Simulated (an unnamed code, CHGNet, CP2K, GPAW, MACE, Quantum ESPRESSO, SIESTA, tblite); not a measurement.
# CP2K on LaSb (Fm-3m) (64 atoms): settings against a plane-wave reference, part 2 of 3

Wanted: CP2K inputs and outputs for LaSb (Fm-3m) (64 atoms), checked against a plane-wave reference.

Program: CP2K 2026.2; the method stands at each step. Banners, paths, timers and routine set-up lines are dropped from the logs unmarked, and long logs keep their key lines alone; longer cuts are marked.

So far. Step 2 (PBE, DZVP-MOLOPT-SR, 600/60 Ry, diagonalisation): Forces lie 5.2 % from the reference's. Step 3 (PBE, TZVP-MOLOPT (SR for La, Sb), 600/60 Ry …): Against the first run (5.2 %), the force difference from the reference is 5.1 %, with 1664 basis functions against 1248.

**4. PBE+D3, DZVP-MOLOPT-SR, 600/60 Ry, diagonalisation**

Method: Kohn-Sham DFT, PBE+D3, GTH-PBE pseudopotentials, Gaussian and plane waves, DZVP-MOLOPT-SR-GTH, diagonalisation.

input.inp reads:

```
&GLOBAL
  PROJECT cell
  RUN_TYPE ENERGY_FORCE
  PRINT_LEVEL LOW
&END GLOBAL
&FORCE_EVAL
  METHOD QS
  STRESS_TENSOR ANALYTICAL
  &DFT
    BASIS_SET_FILE_NAME BASIS_MOLOPT
    BASIS_SET_FILE_NAME BASIS_MOLOPT_UCL
    POTENTIAL_FILE_NAME GTH_POTENTIALS
    &MGRID
      CUTOFF 600
      REL_CUTOFF 60
      NGRIDS 5
    &END MGRID
    &QS
      EPS_DEFAULT 1.0E-12
    &END QS
    &SCF
      SCF_GUESS ATOMIC
      EPS_SCF 5.0E-06
      MAX_SCF 200
      ADDED_MOS 41
      &DIAGONALIZATION
        ALGORITHM STANDARD
      &END DIAGONALIZATION
      &SMEAR ON
        METHOD FERMI_DIRAC
        ELECTRONIC_TEMPERATURE [K] 580
      &END SMEAR
      &MIXING
        METHOD BROYDEN_MIXING
        ALPHA 0.15
        NBROYDEN 12
      &END MIXING
      &PRINT
        &RESTART OFF
        &END RESTART
      &END PRINT
    &END SCF
    &XC
      &XC_FUNCTIONAL PBE
      &END XC_FUNCTIONAL
      &VDW_POTENTIAL
        POTENTIAL_TYPE PAIR_POTENTIAL
        &PAIR_POTENTIAL
          TYPE DFTD3
          PARAMETER_FILE_NAME dftd3.dat
          REFERENCE_FUNCTIONAL PBE
        &END PAIR_POTENTIAL
      &END VDW_POTENTIAL
    &END XC
    &PRINT
      &MULLIKEN ON
      &END MULLIKEN
      &HIRSHFELD ON
        SHAPE_FUNCTION DENSITY
      &END HIRSHFELD
      &MO ON
        EIGENVALUES T
        OCCUPATION_NUMBERS T
        MO_INDEX_RANGE 245 268
        &EACH
          QS_SCF 0
        &END EACH
        ADD_LAST NUMERIC
      &END MO
    &END PRINT
  &END DFT
  &SUBSYS
    &CELL
      A 12.98000 0.00000 0.00000
      B 0.00000 12.98000 0.00000
      C 0.00000 0.00000 12.98000
    &END CELL
    &COORD
      SCALED
      La 0.00869 0.99973 0.00027
      La 0.99906 0.24522 0.24937
      La 0.25491 0.99556 0.25498
      La 0.25802 0.25019 0.00599
      Sb 0.25102 0.00658 0.99197
      Sb 0.00049 0.24747 0.99834
      Sb 0.00152 0.00576 0.25056
      Sb 0.24712 0.24835 0.25173
      La 0.99859 0.99270 0.49313
      La 0.99883 0.26039 0.74756
      La 0.25158 0.99593 0.75390
      La 0.24784 0.24471 0.49464
      Sb 0.26234 0.99452 0.50063
      Sb 0.99144 0.25307 0.49255
      Sb 0.99742 0.99809 0.75283
      Sb 0.24872 0.25287 0.74621
      La 0.99449 0.50014 0.01108
      La 0.00447 0.75575 0.26591
      La 0.25549 0.49925 0.24763
      La 0.25662 0.74747 0.00126
[... 40 atom lines left out ...]
      Sb 0.74456 0.50620 0.49654
      Sb 0.49797 0.74063 0.50304
      Sb 0.48433 0.50528 0.74858
      Sb 0.75757 0.75031 0.75086
    &END COORD
    &KIND La
      BASIS_SET DZVP-MOLOPT-SR-GTH-q11
      POTENTIAL GTH-PBE-q11
    &END KIND
    &KIND Sb
      BASIS_SET DZVP-MOLOPT-SR-GTH-q5
      POTENTIAL GTH-PBE-q5
    &END KIND
  &END SUBSYS
  &PRINT
    &FORCES ON
    &END FORCES
    &STRESS_TENSOR ON
    &END STRESS_TENSOR
  &END PRINT
&END FORCE_EVAL
```

The run is started by

```bash
$ OMP_NUM_THREADS=2 cp2k.psmp -i input.inp > output.txt
```

Numbers of over 12 decimals in the logs are rounded to 6 here.

Output:

```text
CP2K| version string:                                       CP2K version 2026.2
 CP2K| Input file name                                                 input.inp
 GLOBAL| Basis set file name                                        BASIS_MOLOPT
 GLOBAL| Potential file name                                      GTH_POTENTIALS
[... lines left out ...]
 Number of electrons:                                                        512
[... lines left out ...]
  Step     Update method    Convergence         Total energy    Change
[... lines left out ...]
  *** SCF run converged in    14 steps ***
[... lines left out ...]
  Fermi energy:                                                 0.244770
  Total energy:                                             -1193.858921
  Total energy (extrapolated to T->0):                      -1193.856854
[... lines left out ...]
 MO| E(Fermi):            0.244770 a.u.          6.660540 eV
[... lines left out ...]
 ENERGY| Total FORCE_EVAL ( QS ) energy [hartree]          -1193.859459
[... lines left out ...]
 FORCES|      1 -1.58940689E-02 -2.13939600E-03  7.86214984E-04   1.60566676E-02
 FORCES|      2 -2.80442292E-03  8.01259222E-03 -2.60870809E-03   8.88097855E-03
 FORCES|      3 -7.00337851E-03 -1.94515456E-03 -7.78632367E-03   1.06516559E-02
[...]
FORCES|     63  1.47058221E-02 -5.77664305E-03  7.99307601E-03   1.77064981E-02
 FORCES|     64 -5.38593417E-03  1.38152081E-03 -5.98395104E-03   8.16851007E-03
 FORCES| Sum     2.45751304E-07 -3.93543311E-06 -2.65213154E-07
 FORCES| Total atomic force                                       3.95200778E-06
 STRESS| Analytical stress tensor [bar]
 STRESS|                        x                   y                   z
 STRESS|      x        1.40503361206E+04   3.98521236112E+02   1.71227049119E+02
 STRESS|      y        3.98521236112E+02   1.47262682261E+04   2.69456563859E+02
 STRESS|      z        1.71227049119E+02   2.69456563859E+02   1.46579449771E+04
 STRESS| 1/3 Trace                                             1.44781831079E+04
```

Numbers from this run, and their distance from the reference:

| Property | Result |
| --- | --- |
| r.m.s. force component | 0.4504 eV/Å |
| r.m.s. difference of force components | 27.03 meV/Å |
| longest difference of force vectors | 81.25 meV/Å |
| force difference over r.m.s. force | 6.074 % |
| slope of forces against the reference's | 1.01 |
| correlation of force components | 0.9982 |
| pressure | 1.448 GPa |
| pressure difference | -0.8099 GPa |

Against the first run (5.2 %), the force difference from the reference is 6.1 %; the model has changed, so this is no error of the program alone.

**5. PBEsol, PBE potentials, DZVP-MOLOPT-SR, 600/60 Ry, diagonalisation**

Method: Kohn-Sham DFT, PBEsol, GTH-PBE pseudopotentials, Gaussian and plane waves, DZVP-MOLOPT-SR-GTH, diagonalisation.

input.inp, as its differences from that of step 4:

```diff
@@ -43,12 +43,7 @@
     &XC
-      &XC_FUNCTIONAL PBE
+      &XC_FUNCTIONAL
+        &PBE
+          PARAMETRIZATION PBESOL
+        &END PBE
       &END XC_FUNCTIONAL
-      &VDW_POTENTIAL
-        POTENTIAL_TYPE PAIR_POTENTIAL
-        &PAIR_POTENTIAL
-          TYPE DFTD3
-          PARAMETER_FILE_NAME dftd3.dat
-          REFERENCE_FUNCTIONAL PBE
-        &END PAIR_POTENTIAL
-      &END VDW_POTENTIAL
     &END XC
```

Output:

```text
CP2K| version string:                                       CP2K version 2026.2
 CP2K| Input file name                                                 input.inp
 GLOBAL| Basis set file name                                        BASIS_MOLOPT
 GLOBAL| Potential file name                                      GTH_POTENTIALS
 GLOBAL| Run type                                                   ENERGY_FORCE
 GLOBAL| Total number of message passing processes                             1
 GLOBAL| Number of threads for this process                                    2
 TOTAL NUMBERS AND MAXIMUM NUMBERS
  Total number of            - Atomic kinds:                                   2
                             - Atoms:                                         64
[... lines left out ...]
                        Smear method:                                FERMI_DIRAC
[... lines left out ...]
 Number of electrons:                                                        512
[... lines left out ...]
  Step     Update method    Convergence         Total energy    Change
[... lines left out ...]
  *** SCF run converged in    14 steps ***
[... lines left out ...]
  Fermi energy:                                                 0.242028
  Total energy:                                             -1191.103824
  Total energy (extrapolated to T->0):                      -1191.100571
[... lines left out ...]
 MO| E(Fermi):            0.242028 a.u.          6.585915 eV
[... lines left out ...]
 !-----------------------------------------------------------------------------!
 !-----------------------------------------------------------------------------!
                           Hirshfeld Charges
  #Atom  Element  Kind  Ref Charge     Population                    Net charge
      1       La     1      11.000         10.867                         0.133
      2       La     1      11.000         10.869                         0.131
      3       La     1      11.000         10.843                         0.157
[...]
63       Sb     2       5.000          5.145                        -0.145
     64       Sb     2       5.000          5.126                        -0.126
  Total Charge                                                            0.001
 !-----------------------------------------------------------------------------!
 ENERGY| Total FORCE_EVAL ( QS ) energy [hartree]          -1191.103633
 FORCES| Atomic forces [hartree/bohr]
 FORCES|   Atom     x               y               z               |f|
 FORCES|      1 -1.61165300E-02 -2.36716751E-03  1.22523168E-03   1.63354588E-02
 FORCES|      2 -2.50229052E-03  7.99482913E-03 -2.20363322E-03   8.66226010E-03
 FORCES|      3 -7.17441597E-03 -1.66704016E-03 -7.94082268E-03   1.08308786E-02
[...]
FORCES|     63  1.36544488E-02 -5.37744746E-03  7.48181414E-03   1.64723543E-02
 FORCES|     64 -4.89416504E-03  1.51471333E-03 -6.17026575E-03   8.01993687E-03
 FORCES| Sum     1.06808766E-05  3.31109198E-06 -4.83559132E-06
 FORCES| Total atomic force                                       1.21830783E-05
 STRESS| Analytical stress tensor [bar]
 STRESS|                        x                   y                   z
 STRESS|      x        1.02194096300E+04   4.50022901902E+02   1.88545974997E+02
 STRESS|      y        4.50022901902E+02   1.06973993917E+04   2.86991017065E+02
 STRESS|      z        1.88545974997E+02   2.86991017065E+02   1.07974491254E+04
 STRESS| 1/3 Trace                                             1.05714193823E+04
```

Compared with the plane-wave run:

```yaml
r_m_s_force_component: 0.4436 eV/Å
r_m_s_difference_of_force_components: 31.62 meV/Å
longest_difference_of_force_vectors: 93.48 meV/Å
force_difference_over_r_m_s_force: 7.105 %
slope_of_forces_against_the_reference_s: 0.9942
correlation_of_force_components: 0.9975
pressure: 1.057 GPa
pressure_difference: -1.201 GPa
```

Against the first run (5.2 %), the force difference from the reference is 7.1 %; the model has changed, so this is no error of the program alone.

**6. PBE, DZVP-MOLOPT-SR, 600/20 Ry, diagonalisation**

Method: Kohn-Sham DFT, PBE, GTH-PBE pseudopotentials, Gaussian and plane waves, DZVP-MOLOPT-SR-GTH, diagonalisation.

input.inp, as its differences from that of step 5:

```diff
@@ -14,3 +14,3 @@
       CUTOFF 600
-      REL_CUTOFF 60
+      REL_CUTOFF 20
       NGRIDS 5
@@ -43,6 +43,3 @@
     &XC
-      &XC_FUNCTIONAL
-        &PBE
-          PARAMETRIZATION PBESOL
-        &END PBE
+      &XC_FUNCTIONAL PBE
       &END XC_FUNCTIONAL
```

Output:

```text
CP2K| version string:                                       CP2K version 2026.2
 CP2K| Input file name                                                 input.inp
 GLOBAL| Basis set file name                                        BASIS_MOLOPT
 GLOBAL| Potential file name                                      GTH_POTENTIALS
 GLOBAL| Run type                                                   ENERGY_FORCE
 GLOBAL| Total number of message passing processes                             1
 GLOBAL| Number of threads for this process                                    2
[... lines left out ...]
                        Smear method:                                FERMI_DIRAC
[... lines left out ...]
 Number of electrons:                                                        512
[... lines left out ...]
  Step     Update method    Convergence         Total energy    Change
[... lines left out ...]
  *** SCF run converged in    14 steps ***
[... lines left out ...]
  Fermi energy:                                                 0.244772
  Total energy:                                             -1193.129686
  Total energy (extrapolated to T->0):                      -1193.127620
[... lines left out ...]
 MO| E(Fermi):            0.244772 a.u.          6.660594 eV
[... lines left out ...]
     64       Sb     2       5.000          5.149                        -0.149
  Total Charge                                                            0.006
 !-----------------------------------------------------------------------------!
 ENERGY| Total FORCE_EVAL ( QS ) energy [hartree]          -1193.130220
 FORCES| Atomic forces [hartree/bohr]
 FORCES|   Atom     x               y               z               |f|
 FORCES|      1 -1.56500737E-02 -2.35116115E-03  1.10105351E-03   1.58639556E-02
 FORCES|      2 -3.55979502E-03  6.68538254E-03 -3.13074563E-03   8.19561154E-03
 FORCES|      3 -5.66446720E-03 -3.36616493E-03 -6.60217624E-03   9.32769994E-03
[...]
FORCES|     63  1.43325103E-02 -5.60130904E-03  7.96217957E-03   1.73260445E-02
 FORCES|     64 -5.39287291E-03  1.49371682E-03 -5.88485195E-03   8.12069890E-03
 FORCES| Sum     3.66885290E-03 -1.43667542E-02  5.52964968E-04
 FORCES| Total atomic force                                       1.48381225E-02
 STRESS| Analytical stress tensor [bar]
 STRESS|                        x                   y                   z
 STRESS|      x        2.64683575504E+04   4.02650539708E+02   1.95857353992E+02
 STRESS|      y        4.02650539708E+02   2.74093131379E+04   2.70312168736E+02
 STRESS|      z        1.95857353992E+02   2.70312168736E+02   2.73750864267E+04
 STRESS| 1/3 Trace                                             2.70842523716E+04
```

Against the reference:

- r.m.s. force component: 0.446 eV/Å
- r.m.s. difference of force components: 46.24 meV/Å
- longest difference of force vectors: 162 meV/Å
- force difference over r.m.s. force: 10.39 %
- slope of forces against the reference's: 0.9968
- correlation of force components: 0.9946
- pressure: 2.708 GPa
- pressure difference: 0.4507 GPa
- energy less the same-level run's: 0.258 meV/atom
- r.m.s. force difference from the same-level run: 38.34 meV/Å

This is a coarse setting, run to see what it loses.

Against the first run (5.2 %), the force difference from the reference is 10 %: the grid matters here.

The forces add up to 0.76 eV/Å instead of zero, usually a sign of too coarse a grid.

**7. PBE, DZVP-MOLOPT-SR, 420/60 Ry, diagonalisation**

Method: Kohn-Sham DFT, PBE, GTH-PBE pseudopotentials, Gaussian and plane waves, DZVP-MOLOPT-SR-GTH, diagonalisation.

input.inp, as its differences from that of step 6:

```diff
@@ -13,5 +13,4 @@
     &MGRID
-      CUTOFF 600
-      REL_CUTOFF 20
-      NGRIDS 5
+      CUTOFF 420
+      REL_CUTOFF 60
     &END MGRID
@@ -69,6 +68,6 @@
     &END CELL
-    &COORD
-      SCALED
-[... 64 atom lines left out: the same atoms as in the first run ...]
-    &END COORD
+    &TOPOLOGY
+      COORD_FILE_NAME structure.xyz
+      COORD_FILE_FORMAT XYZ
+    &END TOPOLOGY
     &KIND La
```

structure.xyz reads:

```xyz
64

[... 64 atom lines left out: the same atoms as in the first run ...]
```

Output:

```text
CP2K| version string:                                       CP2K version 2026.2
 CP2K| Input file name                                                 input.inp
 GLOBAL| Basis set file name                                        BASIS_MOLOPT
 GLOBAL| Potential file name                                      GTH_POTENTIALS
[... lines left out ...]
 Number of electrons:                                                        512
[... lines left out ...]
  Step     Update method    Convergence         Total energy    Change
[... lines left out ...]
  *** SCF run converged in    14 steps ***
[... lines left out ...]
  Fermi energy:                                                 0.244770
  Total energy:                                             -1193.130289
  Total energy (extrapolated to T->0):                      -1193.128222
[... lines left out ...]
 MO| E(Fermi):            0.244770 a.u.          6.660541 eV
[... lines left out ...]
 ENERGY| Total FORCE_EVAL ( QS ) energy [hartree]          -1193.130827
[... lines left out ...]
 FORCES|      1 -1.61247958E-02 -2.13782972E-03  8.54434879E-04   1.62883214E-02
 FORCES|      2 -2.87238785E-03  8.14269399E-03 -2.59709012E-03   9.01659328E-03
 FORCES|      3 -7.16120967E-03 -1.77559240E-03 -8.01231804E-03   1.08918728E-02
[...]
FORCES|     63  1.43429302E-02 -5.54666285E-03  7.82999617E-03   1.72567075E-02
 FORCES|     64 -5.42478364E-03  1.49582652E-03 -5.86305798E-03   8.12657513E-03
 FORCES| Sum    -3.22541488E-06  4.40530770E-06 -8.74623828E-06
 FORCES| Total atomic force                                       1.03105151E-05
 STRESS| Analytical stress tensor [bar]
 STRESS|                        x                   y                   z
 STRESS|      x        2.65437102172E+04   3.94620050453E+02   1.95617740110E+02
 STRESS|      y        3.94620050453E+02   2.72073496855E+04   2.67998421800E+02
 STRESS|      z        1.95617740110E+02   2.67998421800E+02   2.71641031461E+04
 STRESS| 1/3 Trace                                             2.69717210163E+04
```

Against the reference:

```
r.m.s. force component                          : 0.4541 eV/Å
r.m.s. difference of force components           : 23.34 meV/Å
longest difference of force vectors             : 68.64 meV/Å
force difference over r.m.s. force              : 5.245 %
slope of forces against the reference's         : 1.019
correlation of force components                 : 0.9989
pressure                                        : 2.697 GPa
pressure difference                             : 0.4395 GPa
energy less the same-level run's                : 0.0001 meV/atom
r.m.s. force difference from the same-level run : 0.052 meV/Å
```

Against the first run (5.2 %), the force difference from the reference is 5.2 %: the change moves forces by 0.052 meV/Å r.m.s., so most of the difference comes from elsewhere.

**8. PBE, DZVP-MOLOPT-SR, 300/60 Ry, diagonalisation**

Method: Kohn-Sham DFT, PBE, GTH-PBE pseudopotentials, Gaussian and plane waves, DZVP-MOLOPT-SR-GTH, diagonalisation.

input.inp, as its differences from that of step 7:

```diff
@@ -13,3 +13,3 @@
     &MGRID
-      CUTOFF 420
+      CUTOFF 300
       REL_CUTOFF 60
@@ -68,6 +68,6 @@
     &END CELL
-    &TOPOLOGY
-      COORD_FILE_NAME structure.xyz
-      COORD_FILE_FORMAT XYZ
-    &END TOPOLOGY
+    &COORD
+      SCALED
+[... 64 atom lines left out: the same atoms as in the first run ...]
+    &END COORD
     &KIND La
```

Output:

```text
CP2K| version string:                                       CP2K version 2026.2
 CP2K| Input file name                                                 input.inp
 GLOBAL| Basis set file name                                        BASIS_MOLOPT
 GLOBAL| Potential file name                                      GTH_POTENTIALS
[... lines left out ...]
 Number of electrons:                                                        512
[... lines left out ...]
  Step     Update method    Convergence         Total energy    Change
[... lines left out ...]
  *** SCF run converged in    14 steps ***
[... lines left out ...]
  Fermi energy:                                                 0.244770
  Total energy:                                             -1193.130287
  Total energy (extrapolated to T->0):                      -1193.128221
[... lines left out ...]
 MO| E(Fermi):            0.244770 a.u.          6.660540 eV
[... lines left out ...]
 ENERGY| Total FORCE_EVAL ( QS ) energy [hartree]          -1193.130826
[... lines left out ...]
 FORCES|      1 -1.61246207E-02 -2.13757392E-03  8.53857180E-04   1.62880842E-02
 FORCES|      2 -2.87221942E-03  8.14357006E-03 -2.59732525E-03   9.01739853E-03
 FORCES|      3 -7.16166483E-03 -1.77553472E-03 -8.01273294E-03   1.08924679E-02
[...]
FORCES|     63  1.43373705E-02 -5.54610007E-03  7.82931283E-03   1.72515958E-02
 FORCES|     64 -5.42551495E-03  1.49913118E-03 -5.86281701E-03   8.12749838E-03
 FORCES| Sum    -6.08414236E-06  1.00113299E-05  2.31198371E-06
 FORCES| Total atomic force                                       1.19410545E-05
 STRESS| Analytical stress tensor [bar]
 STRESS|                        x                   y                   z
 STRESS|      x        2.65435187922E+04   3.94601119185E+02   1.95578230064E+02
 STRESS|      y        3.94601119185E+02   2.72075617602E+04   2.68057346214E+02
 STRESS|      z        1.95578230064E+02   2.68057346214E+02   2.71642803216E+04
 STRESS| 1/3 Trace                                             2.69717869580E+04
```

Numbers from this run, and their distance from the reference:

```yaml
r_m_s_force_component: 0.4541 eV/Å
r_m_s_difference_of_force_components: 23.34 meV/Å
longest_difference_of_force_vectors: 68.71 meV/Å
force_difference_over_r_m_s_force: 5.246 %
slope_of_forces_against_the_reference_s: 1.019
correlation_of_force_components: 0.9989
pressure: 2.697 GPa
pressure_difference: 0.4395 GPa
energy_less_the_same_level_run_s: 0.0006 meV/atom
r_m_s_force_difference_from_the_same_level_run: 0.062 meV/Å
```

This is a coarse setting, run to see what it loses.

Against the first run (5.2 %), the force difference from the reference is 5.2 %: the change moves forces by 0.062 meV/Å r.m.s., so most of the difference comes from elsewhere.

[end of part 2 of 3]

[Also dropped from logs without a mark: logging warnings of Python, and SIESTA's first energy breakdown and zero terms.]

[Logs are printed without paths, hosts, clocks, repeated set-up lines and the standing remarks that a program may print on its own settings, such as how far it seeks lower states.]

[Hosts, paths, dates, database ids (printed as entryN), source tags and the programs' standing remarks are cut or masked in the printed files.]

[This study's Quantum ESPRESSO runs used version 7.5.]
